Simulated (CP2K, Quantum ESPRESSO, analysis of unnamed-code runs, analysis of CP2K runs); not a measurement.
# Ge_Si in SiO2 (P3_121): how far do the levels depend on the basis and the functional? (CP2K), part 3 of 3

Question: at which Fermi levels does Ge_Si in SiO2 (P3_121) change its charge, and how much of the answer depends on the basis and the functional? The model is a cell of 72 host atoms with 1 Si taken out and 1 Ge put in.

CP2K 2026.2; CP2K Gaussian and plane waves DFT, PBEsol, SR-DZVP basis, GTH potentials; charged supercells in a uniform background, point-charge correction with alignment at far sites; energies and band edges count from a defect-free reference that was run again at each level.

So far. Step 3 (Relaxing each charge state): Against the host's sites the lattice moves most at charge −1 (0.34 Å); the smallest move among the states is 0.14 Å. Step 4 (Corrections and levels): So at this level: (0/−1) at 5.58 eV (5.19 without the correction), in a gap of 6.62 eV. At the zone centre alone a defect band is sampled at one point, which in cells of this size can move these levels by tenths of an eV or more.

### Step 5. CP2K, HSE06, UZH-DZVP, ADMM, Γ

Level of this step: CP2K Gaussian and plane waves DFT, HSE06, UZH-DZVP basis, GTH potentials, ADMM dz; single point of a defect supercell at fixed charge in a uniform background (CP2K).

PBEsol makes the gap too small and spreads bound carriers. HSE06 mixes in exact exchange, which the auxiliary density matrix method (ADMM) makes affordable here, with the basis and potentials made for hybrids (UZH-DZVP); a short PBE run supplies the starting orbitals and screens the integrals. The structures are kept, so only the electrons respond.

Input file defect.inp:

```
&GLOBAL
  PROJECT defect
  RUN_TYPE ENERGY
  PRINT_LEVEL LOW
&END GLOBAL
&FORCE_EVAL
  METHOD QS
  &DFT
    BASIS_SET_FILE_NAME BASIS_MOLOPT_UZH
    BASIS_SET_FILE_NAME BASIS_ADMM_UZH
    POTENTIAL_FILE_NAME POTENTIAL_UZH
    UKS T
    MULTIPLICITY 2
    CHARGE -1
    &AUXILIARY_DENSITY_MATRIX_METHOD
      ADMM_TYPE ADMM2
      EXCH_CORRECTION_FUNC PBEX
    &END AUXILIARY_DENSITY_MATRIX_METHOD
    WFN_RESTART_FILE_NAME start-RESTART.wfn
    &MGRID
      CUTOFF 500
      REL_CUTOFF 45
      NGRIDS 5
    &END MGRID
    &QS
      METHOD GPW
      MIN_PAIR_LIST_RADIUS -1
      EPS_DEFAULT 1.0E-10
    &END QS
    &SCF
      SCF_GUESS RESTART
      EPS_SCF 1.0E-6
      MAX_SCF 16
      &OT ON
        MINIMIZER DIIS
        PRECONDITIONER FULL_SINGLE_INVERSE
        ENERGY_GAP 0.001
      &END OT
      &OUTER_SCF ON
        EPS_SCF 1.0E-6
        MAX_SCF 12
      &END OUTER_SCF
    &END SCF
    &XC
      &XC_FUNCTIONAL
        &HYB_GGA_XC_HSE06
        &END HYB_GGA_XC_HSE06
      &END XC_FUNCTIONAL
      &HF
        FRACTION 0.25
        &SCREENING
          EPS_SCHWARZ 1.0E-6
          SCREEN_ON_INITIAL_P T
        &END SCREENING
        &MEMORY
          MAX_MEMORY 1265
        &END MEMORY
        &INTERACTION_POTENTIAL
          POTENTIAL_TYPE SHORTRANGE
          OMEGA 0.11
        &END INTERACTION_POTENTIAL
      &END HF
    &END XC
    &PRINT
      &MULLIKEN ON
        &EACH
          QS_SCF 0
          GEO_OPT 0
          CELL_OPT 0
          MD 0
        &END EACH
        ADD_LAST NUMERIC
      &END MULLIKEN
      &MO_CUBES ON
        NHOMO 8
        NLUMO 5
        WRITE_CUBE F
        &EACH
          QS_SCF 0
          GEO_OPT 0
          CELL_OPT 0
          MD 0
        &END EACH
        ADD_LAST NUMERIC
      &END MO_CUBES
      &E_DENSITY_CUBE ON
        STRIDE 2 2 2
        &EACH
          QS_SCF 0
          GEO_OPT 0
          CELL_OPT 0
          MD 0
        &END EACH
        ADD_LAST NUMERIC
      &END E_DENSITY_CUBE
      &V_HARTREE_CUBE ON
        STRIDE 2 2 2
        &EACH
          QS_SCF 0
          GEO_OPT 0
          CELL_OPT 0
          MD 0
        &END EACH
        ADD_LAST NUMERIC
      &END V_HARTREE_CUBE
    &END PRINT
  &END DFT
  &SUBSYS
    &CELL
      A 9.8299324000 0.0000000000 0.0000000000
      B 0.0000000000 8.5129712000 0.0000000000
      C 0.0000000000 0.0000000000 10.8626022000
      PERIODIC XYZ
    &END CELL
    &COORD
      Si  1.3120480000 2.2576580000 0.0120280000
      Si  3.8066920000 6.5520400000 0.0018830000
[... 17 atom lines left out ...]
      Si  3.7065950000 6.6163690000 5.4263770000
[... 3 atom lines left out ...]
      Ge  4.7300010000 4.2777820000 7.2311670000
[... 5 atom lines left out ...]
      O   3.5720280000 2.9134680000 7.8217020000
[... 1 atom line left out ...]
      O   3.4975700000 5.6036130000 6.6573290000
[... 30 atom lines left out ...]
      O   5.8019290000 3.7333810000 5.7268530000
[... 5 atom lines left out ...]
      O   5.7461950000 4.7618150000 8.7837610000
[... 2 atom lines left out ...]
      O   7.7208680000 2.4885590000 10.2729820000
    &END COORD
    &KIND Si
      BASIS_SET DZVP-MOLOPT-PBE0-GTH-q4
      POTENTIAL GTH-PBE0-q4
      BASIS_SET AUX_FIT admm-dz-q4
    &END KIND
    &KIND O
      BASIS_SET DZVP-MOLOPT-PBE0-GTH-q6
      POTENTIAL GTH-PBE0-q6
      BASIS_SET AUX_FIT admm-dz-q6
    &END KIND
    &KIND Ge
      BASIS_SET DZVP-MOLOPT-PBE0-GTH-q4
      POTENTIAL GTH-PBE0-q4
      BASIS_SET AUX_FIT admm-dz-q4
    &END KIND
    &PRINT
      &ATOMIC_COORDINATES ON
      &END ATOMIC_COORDINATES
      &CELL ON
      &END CELL
    &END PRINT
  &END SUBSYS
  &PRINT
    &FORCES ON
    &END FORCES
  &END PRINT
&END FORCE_EVAL
```

Input file start.inp:

```
&GLOBAL
  PROJECT start
  RUN_TYPE ENERGY
  PRINT_LEVEL LOW
&END GLOBAL
&FORCE_EVAL
  METHOD QS
  &DFT
    BASIS_SET_FILE_NAME BASIS_MOLOPT_UZH
    BASIS_SET_FILE_NAME BASIS_ADMM_UZH
    POTENTIAL_FILE_NAME POTENTIAL_UZH
    UKS T
    MULTIPLICITY 2
    CHARGE -1
    &MGRID
      CUTOFF 500
      REL_CUTOFF 45
      NGRIDS 5
    &END MGRID
    &QS
      METHOD GPW
      EPS_DEFAULT 1.0E-10
    &END QS
    &SCF
      SCF_GUESS ATOMIC
      EPS_SCF 1.0E-4
      MAX_SCF 16
      &OT ON
        MINIMIZER DIIS
        PRECONDITIONER FULL_ALL
        ENERGY_GAP 0.001
      &END OT
      &OUTER_SCF ON
        EPS_SCF 1.0E-4
        MAX_SCF 12
      &END OUTER_SCF
    &END SCF
    &XC
      &XC_FUNCTIONAL PBE
      &END XC_FUNCTIONAL
    &END XC
    &PRINT
      &MULLIKEN ON
        &EACH
          QS_SCF 0
          GEO_OPT 0
          CELL_OPT 0
          MD 0
        &END EACH
        ADD_LAST NUMERIC
      &END MULLIKEN
      &MO_CUBES ON
        NHOMO 8
        NLUMO 5
        WRITE_CUBE F
        &EACH
          QS_SCF 0
          GEO_OPT 0
          CELL_OPT 0
          MD 0
        &END EACH
        ADD_LAST NUMERIC
      &END MO_CUBES
    &END PRINT
  &END DFT
  &SUBSYS
    &CELL
      A 9.8299324000 0.0000000000 0.0000000000
      B 0.0000000000 8.5129712000 0.0000000000
      C 0.0000000000 0.0000000000 10.8626022000
      PERIODIC XYZ
    &END CELL
    &COORD
      Si  1.3120480000 2.2576580000 0.0120280000
      Si  3.8066920000 6.5520400000 0.0018830000
[... 17 atom lines left out ...]
      Si  3.7065950000 6.6163690000 5.4263770000
[... 3 atom lines left out ...]
      Ge  4.7300010000 4.2777820000 7.2311670000
[... 5 atom lines left out ...]
      O   3.5720280000 2.9134680000 7.8217020000
[... 1 atom line left out ...]
      O   3.4975700000 5.6036130000 6.6573290000
[... 30 atom lines left out ...]
      O   5.8019290000 3.7333810000 5.7268530000
[... 5 atom lines left out ...]
      O   5.7461950000 4.7618150000 8.7837610000
[... 2 atom lines left out ...]
      O   7.7208680000 2.4885590000 10.2729820000
    &END COORD
    &KIND Si
      BASIS_SET DZVP-MOLOPT-PBE0-GTH-q4
      POTENTIAL GTH-PBE0-q4
    &END KIND
    &KIND O
      BASIS_SET DZVP-MOLOPT-PBE0-GTH-q6
      POTENTIAL GTH-PBE0-q6
    &END KIND
    &KIND Ge
      BASIS_SET DZVP-MOLOPT-PBE0-GTH-q4
      POTENTIAL GTH-PBE0-q4
    &END KIND
    &PRINT
      &ATOMIC_COORDINATES ON
      &END ATOMIC_COORDINATES
      &CELL ON
      &END CELL
    &END PRINT
  &END SUBSYS
  &PRINT
    &FORCES ON
    &END FORCES
  &END PRINT
&END FORCE_EVAL
```

Started as:

```sh
$ OMP_NUM_THREADS=1 cp2k.psmp -i start.inp -o start.out
$ OMP_NUM_THREADS=1 cp2k.psmp -i defect.inp -o defect.out
```

Numbers of over 12 decimals in the logs are rounded to 6 here.

The log of the run:

```text
CP2K| version string:                                       CP2K version 2026.2
 CP2K| Input file name                                                defect.inp

[...]
GLOBAL| Basis set file name                                    BASIS_MOLOPT_UZH
 GLOBAL| Potential file name                                       POTENTIAL_UZH
[...]
GLOBAL| Project name                                                     defect
 GLOBAL| Run type                                                         ENERGY
[...]
GLOBAL| Total number of message passing processes                             1
 GLOBAL| Number of threads for this process                                    1
[...]
CELL| Volume [angstrom^3]:                                           909.003532
 CELL| Vector a [angstrom]:       9.830     0.000     0.000   |a| =     9.829932
 CELL| Vector b [angstrom]:       0.000     8.513     0.000   |b| =     8.512971
 CELL| Vector c [angstrom]:       0.000     0.000    10.863   |c| =    10.862602
 CELL| Angle (b,c), alpha [degree]:                                    90.000000
 CELL| Angle (a,c), beta  [degree]:                                    90.000000
 CELL| Angle (a,b), gamma [degree]:                                    90.000000
 CELL| Numerically orthorhombic:                                             YES
 CELL| Periodicity                                                           XYZ

[...]
TOTAL NUMBERS AND MAXIMUM NUMBERS

  Total number of            - Atomic kinds:                                   3
                             - Atoms:                                         72
                             - Shell sets:                                    72
[...]
Mulliken Population Analysis

 #  Atom  Element  Kind  Atomic population (alpha,beta) Net charge  Spin moment
       1     Si       1         1.345238     1.343897     1.310865     0.001341
       2     Si       1         1.337879     1.336267     1.325854     0.001612
       3     Si       1         1.345034     1.343688     1.311278     0.001346
[...]
71     O        2         3.342330     3.341930    -0.684260     0.000400
      72     O        2         3.336155     3.336098    -0.672253     0.000057
 # Total charge and spin      193.000000   192.000000    -1.000000     1.000000

 !-----------------------------------------------------------------------------!

  Eigenvalues of the occupied subspace spin            1
 ---------------------------------------------
      -0.76762164     -0.75101485     -0.75001077     -0.74969806
      -0.74952273     -0.74756913     -0.74698459     -0.74047112
      -0.73519982     -0.73282391     -0.73192488     -0.73067397
[...]
0.20050826
 Fermi Energy [eV] :    5.456107

  Eigenvalues of the occupied subspace spin            2
 ---------------------------------------------
[...]
Fermi Energy [eV] :    0.933095

  Using OT eigensolver for additional unoccupied orbitals spin            1
  Lowest Eigenvalues of the unoccupied subspace spin            1
 -----------------------------------------------------
 OT| Eigensolver reached convergence in 109 iterations
       0.31145505      0.35782223      0.36338040      0.36718489
       0.37057828

  Using OT eigensolver for additional unoccupied orbitals spin            2
  Lowest Eigenvalues of the unoccupied subspace spin            2
 -----------------------------------------------------
 OT| Eigensolver reached convergence in 123 iterations
       0.26365515      0.31595697      0.36528163      0.37076531
       0.37098281

 HOMO - LUMO gap [eV] :    3.019016
 HOMO - LUMO gap [eV] :    6.241326

 ENERGY| Total FORCE_EVAL ( QS ) energy [hartree]           -867.071413
[key lines of the parts left out:]
Total energy:                                              -867.071413
```

By state, in eV; the first energy still holds the atoms taken out or put in:

| charge | moment (μB) | energy over the host, electrons at the valence top | point-charge term | potential shift at far sites | its spread | correction |
| --- | --- | --- | --- | --- | --- | --- |
| −1 | 1 | 10.687 | 0.449 | 0.051 | 0.053 | 0.397 |
| 0 | 0 | 4.075 | 0.000 | - | - | 0.000 |

Against the first level the gap goes from 6.62 to 7.93 eV, and the level that moves most, (0/−1), from 5.58 to 7.01 eV; counted from the conduction bottom it moves by 0.12 eV, so it follows the conduction band more closely, by this count alone (no common zero is set between the two levels of method).

### Step 6. Side by side

Gap and levels in eV, each above its own valence top:

| level of method | gap | (0/−1) | runs |
| --- | --- | --- | --- |
| CP2K, PBEsol, SR-DZVP, Γ | 6.62 | 5.58 | relaxations |
| CP2K, HSE06, UZH-DZVP, ADMM, Γ | 7.93 | 7.01 | single points |

### Step 7. What came out

```
gap of the host (CP2K, PBEsol)                    : 6.62 eV
gap with HSE06                                    : 7.93 eV
level (0/minus 1), CP2K, PBEsol, SR-DZVP, Γ       : 5.58 eV above the valence top
level (0/minus 1), CP2K, HSE06, UZH-DZVP, ADMM, Γ : 7.01 eV above the valence top
```

At the level trusted most (CP2K, HSE06, UZH-DZVP, ADMM, Γ) the charge changes at 7.01 eV (0/−1) above the valence top, in a gap of 7.93 eV. Charge +1 was not obtained at that level, so the range of the outermost state is not bounded on that side. HSE06, with its own basis and potentials, opens the gap by 1.31 eV, and the levels move by 1.43 eV against the valence top; a relaxation under the hybrid, not done here, would move them further. CP2K warns that the screened exchange reaches further than half the cell and that total energies may suffer; neither this nor the small auxiliary basis was tested against a larger cell or plane waves, so the hybrid's gap and levels are rough. Not obtained: charge +1 with moment 1 μB (not converged). Only the charges −1 and 0 were placed; others may be stable too. Compounds of Ge with the host's elements are not counted; they lower the chemical potential of the dopant and raise these formation energies. With its standard share of exact exchange, a screened hybrid still makes the gap of so wide-gap an insulator too small, which bears on the distance of the levels from both edges. Limits: sampling at the zone centre alone can move energies of charged and open-shell states by tenths of an eV or more in cells of this size; the images are only 8.5 Å apart; where a gas molecule sets a chemical potential or the host's formation energy, its binding is uncorrected.

[Logs are printed without paths, hosts, clocks, repeated set-up lines and the standing remarks that a program may print on its own settings, such as how far it seeks lower states.]

[Hosts, paths, dates, database ids (printed as entryN), source tags and the programs' standing remarks are cut or masked in the printed files.]

[For some hosts the program warned that the k-mesh of the response run may be too coarse for force constants and the static dielectric constant; such warnings are not shown here.]

[Charge tables in the logs are Mulliken or Hirshfeld populations, whose sizes and signs can differ; where basis functions stand at a vacancy, SIESTA counts their charge against the missing atom's valence.]

[In relaxation paths of CP2K, step 0 can be the structure after the first move, since the trajectory file begins there, and the last row can be the final structure solved once more.]

[This study's Quantum ESPRESSO runs used version 7.5.]
